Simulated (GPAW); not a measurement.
**FeNi3 (Awaruite): what the settings do to the optical spectrum**

Aim: to see which settings the spectrum of FeNi3 (Awaruite) depends on, and what each costs.

Main program and level: GPAW 26.7.0; DFT, PBE, plane-wave PAW (GPAW data sets), scalar-relativistic, RPA, optical limit.

Report form: the programs' logs are mostly left out.

### Step 1. The starting structure

Symmetry: Pm-3m, No. 221, cubic system. The conventional cell has a = 3.545 Å, b = 3.545 Å, c = 3.545 Å, α = 90.00°, β = 90.00°, γ = 90.00°. Nearest to Ni lie 8 Ni at 2.51 Å and 4 Fe at 2.51 Å. Fe has 12 Ni at 2.51 Å nearest. Farther neighbours are not listed.

As a file:

```cif
data_structure
_symmetry_space_group_name_H-M 'Pm-3m'
_symmetry_Int_Tables_number 221
_cell_length_a 3.5450
_cell_length_b 3.5450
_cell_length_c 3.5450
_cell_angle_alpha 90.000
_cell_angle_beta 90.000
_cell_angle_gamma 90.000
_cell_volume 44.55
loop_
_atom_site_label
_atom_site_type_symbol
_atom_site_symmetry_multiplicity
_atom_site_Wyckoff_symbol
_atom_site_fract_x
_atom_site_fract_y
_atom_site_fract_z
_atom_site_occupancy
Ni1 Ni 3 c 0.50000 0.50000 0.00000 1
Fe1 Fe 1 a 0.00000 0.00000 0.00000 1
```

### Step 2. Ground state

First the ground state: is it a metal or has it a gap?

This step: DFT, PBE, plane-wave PAW (GPAW data sets), scalar-relativistic, ground state (GPAW 26.7.0).

The input, gs.py:

```python
from ase import Atoms
from ase.dft.bandgap import bandgap
from gpaw import GPAW, PW, FermiDirac

atoms = Atoms(['Ni', 'Ni', 'Ni', 'Fe'],
              cell=[[3.545000000000, 0.000000000000, 0.000000000000],
                    [0.000000000000, 3.545000000000, 0.000000000000],
                    [0.000000000000, 0.000000000000, 3.545000000000]],
              scaled_positions=[[0.500000000000, 0.500000000000, 0.000000000000],
                                [0.500000000000, 0.000000000000, 0.500000000000],
                                [0.000000000000, 0.500000000000, 0.500000000000],
                                [0.000000000000, 0.000000000000, 0.000000000000]],
              pbc=[True, True, True])
atoms.set_initial_magnetic_moments([1.0, 1.0, 1.0, 3.0])
atoms.calc = GPAW(mode=PW(450), xc='PBE', kpts={'size': (6, 6, 6), 'gamma': True},
                  occupations=FermiDirac(0.05), maxiter=150, txt='gs.txt')
print('energy (eV)', atoms.get_potential_energy())
print('Fermi level (eV)', atoms.calc.get_fermi_level())
print('valence electrons', atoms.calc.get_number_of_electrons())
print('gap (eV)', bandgap(atoms.calc, output=None)[0])
print('direct gap (eV)', bandgap(atoms.calc, direct=True, output=None)[0])
print('moments', atoms.get_magnetic_moments().round(3).tolist())
atoms.calc.write('gs.gpw')
```

Command:

```
$ OMP_NUM_THREADS=1 python gs.py
```

The job ended after 37 s (1 thread of Arm Neoverse V2, shared host; peak memory 0.17 GiB).

Read-outs, printed or worked out from the files:

| Property | Result |
| --- | --- |
| energy | -31.20 eV |
| Fermi energy | 9.081 eV |
| electrons | 56 |
| site moments | 0.714, 0.714, 0.714, 2.893 μB |

There are states at the Fermi level within the smearing, so the occupations stay smeared and the carriers get a Drude term.

### Step 3. Bands for the response

The response needs many more empty bands than the density does.

This step: DFT, PBE, plane-wave PAW (GPAW data sets), scalar-relativistic, bands at fixed density (GPAW 26.7.0).

The input, nscf.py:

```python
from ase.dft.bandgap import bandgap
from gpaw import GPAW, FermiDirac

calc = GPAW('gs.gpw').fixed_density(kpts={'size': (10, 10, 10), 'gamma': True}, nbands=58, convergence={'bands': 52},
                                    occupations=FermiDirac(0.05), txt='nscf.txt')
print('gap (eV)', bandgap(calc, output=None)[0])
print('direct gap (eV)', bandgap(calc, direct=True, output=None)[0])
print('top band over the Fermi level (eV)', min(calc.get_eigenvalues(kpt=k)[51] for k in range(len(calc.get_ibz_k_points()))) - calc.get_fermi_level())
calc.write('full.gpw', mode='all')
```

Command:

```
$ OMP_NUM_THREADS=1 python nscf.py
```

It took 4.8 min on 1 thread; peak memory 0.27 GiB.

### Step 4. Dielectric function, RPA

Local fields let the induced charge screen the field inside the cell, which as a rule lowers ε, most along directions where the density is uneven.

This step: DFT, PBE, plane-wave PAW (GPAW data sets), scalar-relativistic, RPA, optical limit (GPAW 26.7.0).

The input, df.py:

```python
from gpaw.response.df import DielectricFunction

df = DielectricFunction('full.gpw', frequencies={'type': 'nonlinear', 'domega0': 0.03, 'omega2': 8},
                        ecut=30,
                        eta=0.15,
                        nbands=52,
                        rate=0.2,
                        txt='df.txt')
for direction in ['x']:
    df.get_dielectric_function(xc='RPA', direction=direction, filename=f'df_{direction}.csv')
```

Command:

```
$ OMP_NUM_THREADS=1 python df.py
```

Elapsed: 32 s, on 1 thread; peak memory 0.26 GiB.

Sum at mesh points, not converged in k. Im ε, E ∥ x against photon energy; read off at these points:

photon energy (eV), Im ε, E ∥ x and a bar:
```
        1       43.9 ##############################
        2       21.2 ##############
        3       12.0 ########
        4        6.0 ####
        5        5.0 ###
        6        5.3 ###
        7        3.3 ##
        8        2.9 ##
        9        2.2 #
       10        2.1 #
       11        1.7 #
       12        1.5 #
       13        1.5 #
       14        1.4 #
       15        1.4 #
       16        1.3 
       17        1.1 
       18        0.9 
       19        0.8 
       20        0.7 
       21        0.6 
       22        0.6 
       23        0.7 
       24        0.7
```

### Step 5. Broadening, 0.3 eV

Only the lines' width or shape changes, not the transitions.

Changes to df.py since step 4:

```diff
@@ -4,3 +4,3 @@
                         ecut=30,
-                        eta=0.15,
+                        eta=0.3,
                         nbands=52,
```

Command:

```
$ OMP_NUM_THREADS=1 python df.py
```

Wall time 32 s (1 thread); peak memory 0.26 GiB.

The runs together. Im ε against photon energy; read off at these points:

```csv
photon energy (eV),base run,"broadening, 0.3 eV"
1.0,43.9,40.5
1.5,37.4,32.4
2.0,21.2,21.4
2.5,16.8,16.3
3.0,12.0,11.8
3.5,8.03,8.37
4.0,6.03,6.39
4.5,4.92,5.21
5.0,5.01,5.05
5.5,5.22,5.19
6.0,5.30,4.98
6.5,4.44,4.13
7.0,3.26,3.30
7.5,2.80,2.88
8.0,2.91,2.84
8.5,2.49,2.56
9.0,2.24,2.34
9.5,2.12,2.16
10.0,2.15,2.09
10.5,1.86,1.89
11.0,1.67,1.73
11.5,1.72,1.69
12.0,1.48,1.53
12.5,1.43,1.48
13.0,1.49,1.50
13.5,1.43,1.45
14.0,1.36,1.42
14.5,1.52,1.48
15.0,1.44,1.43
15.5,1.34,1.34
16.0,1.26,1.25
16.5,1.21,1.19
17.0,1.09,1.09
17.5,0.993,1.01
18.0,0.947,0.945
18.5,0.885,0.883
19.0,0.811,0.819
19.5,0.754,0.762
20.0,0.681,0.705
20.5,0.652,0.667
21.0,0.626,0.642
21.5,0.636,0.639
22.0,0.591,0.618
22.5,0.655,0.649
23.0,0.653,0.653
23.5,0.654,0.666
24.0,0.706,0.695
24.5,0.675,0.687
```

### Step 6. Fewer bands

The geometry of step 4 again, with the band count changed.

How many empty bands does the window need?

Changes to df.py since step 5:

```diff
@@ -4,4 +4,4 @@
                         ecut=30,
-                        eta=0.3,
-                        nbands=52,
+                        eta=0.15,
+                        nbands=36,
                         rate=0.2,
```

Command:

```
$ OMP_NUM_THREADS=1 python df.py
```

It took 22 s on 1 thread; peak memory 0.26 GiB.

The runs together. Im ε against photon energy; read off at these points:

```csv
photon energy (eV),base run,fewer bands
1.0,43.9,43.9
1.5,37.4,37.4
2.0,21.2,21.2
2.5,16.8,16.8
3.0,12.0,12.1
3.5,8.03,8.06
4.0,6.03,6.07
4.5,4.92,4.94
5.0,5.01,5.01
5.5,5.22,5.21
6.0,5.30,5.27
6.5,4.44,4.39
7.0,3.26,3.21
7.5,2.80,2.70
8.0,2.91,2.75
8.5,2.49,2.31
9.0,2.24,2.11
9.5,2.12,1.94
10.0,2.15,1.98
10.5,1.86,1.69
11.0,1.67,1.49
11.5,1.72,1.40
12.0,1.48,1.13
12.5,1.43,-
13.0,1.49,-
13.5,1.43,-
14.0,1.36,-
14.5,1.52,-
15.0,1.44,-
15.5,1.34,-
16.0,1.26,-
16.5,1.21,-
17.0,1.09,-
17.5,0.993,-
18.0,0.947,-
18.5,0.885,-
19.0,0.811,-
19.5,0.754,-
20.0,0.681,-
20.5,0.652,-
21.0,0.626,-
21.5,0.636,-
22.0,0.591,-
22.5,0.655,-
23.0,0.653,-
23.5,0.654,-
24.0,0.706,-
24.5,0.675,-
```

### Step 7. Outcome

The carriers' damping of 0.2 eV is typed, not computed; it shapes the response at the lowest energies. The magnetic state comes from one start and need not be the lowest. The curves end at 25 eV, about where the summed bands run out. In this version of GPAW the matrix elements of the optical limit are incomplete, which can lower ε − 1 by up to a tenth where first-row anions or d states rule, and shift it by more in d metals. GPAW's carrier term has the form −ωp²/(ω + i·rate)², which damps like twice the rate and fails at low energy, so the curves leave the lowest energies out. In the base run the sum runs over mesh points 0.18 Å⁻¹ apart with no interpolation, so peaks are partly noise of the mesh, and the Drude plasma energy, a sum over the Fermi surface, isn't converged.

[Machine, clock and banner lines and Python warnings are left out of the logs.]

[Logs are printed without paths, hosts, clocks, repeated set-up lines and the standing remarks that a program may print on its own settings, such as how far it seeks lower states.]

[Hosts, paths, dates, database ids (printed as entryN), source tags and the programs' standing remarks are cut or masked in the printed files.]
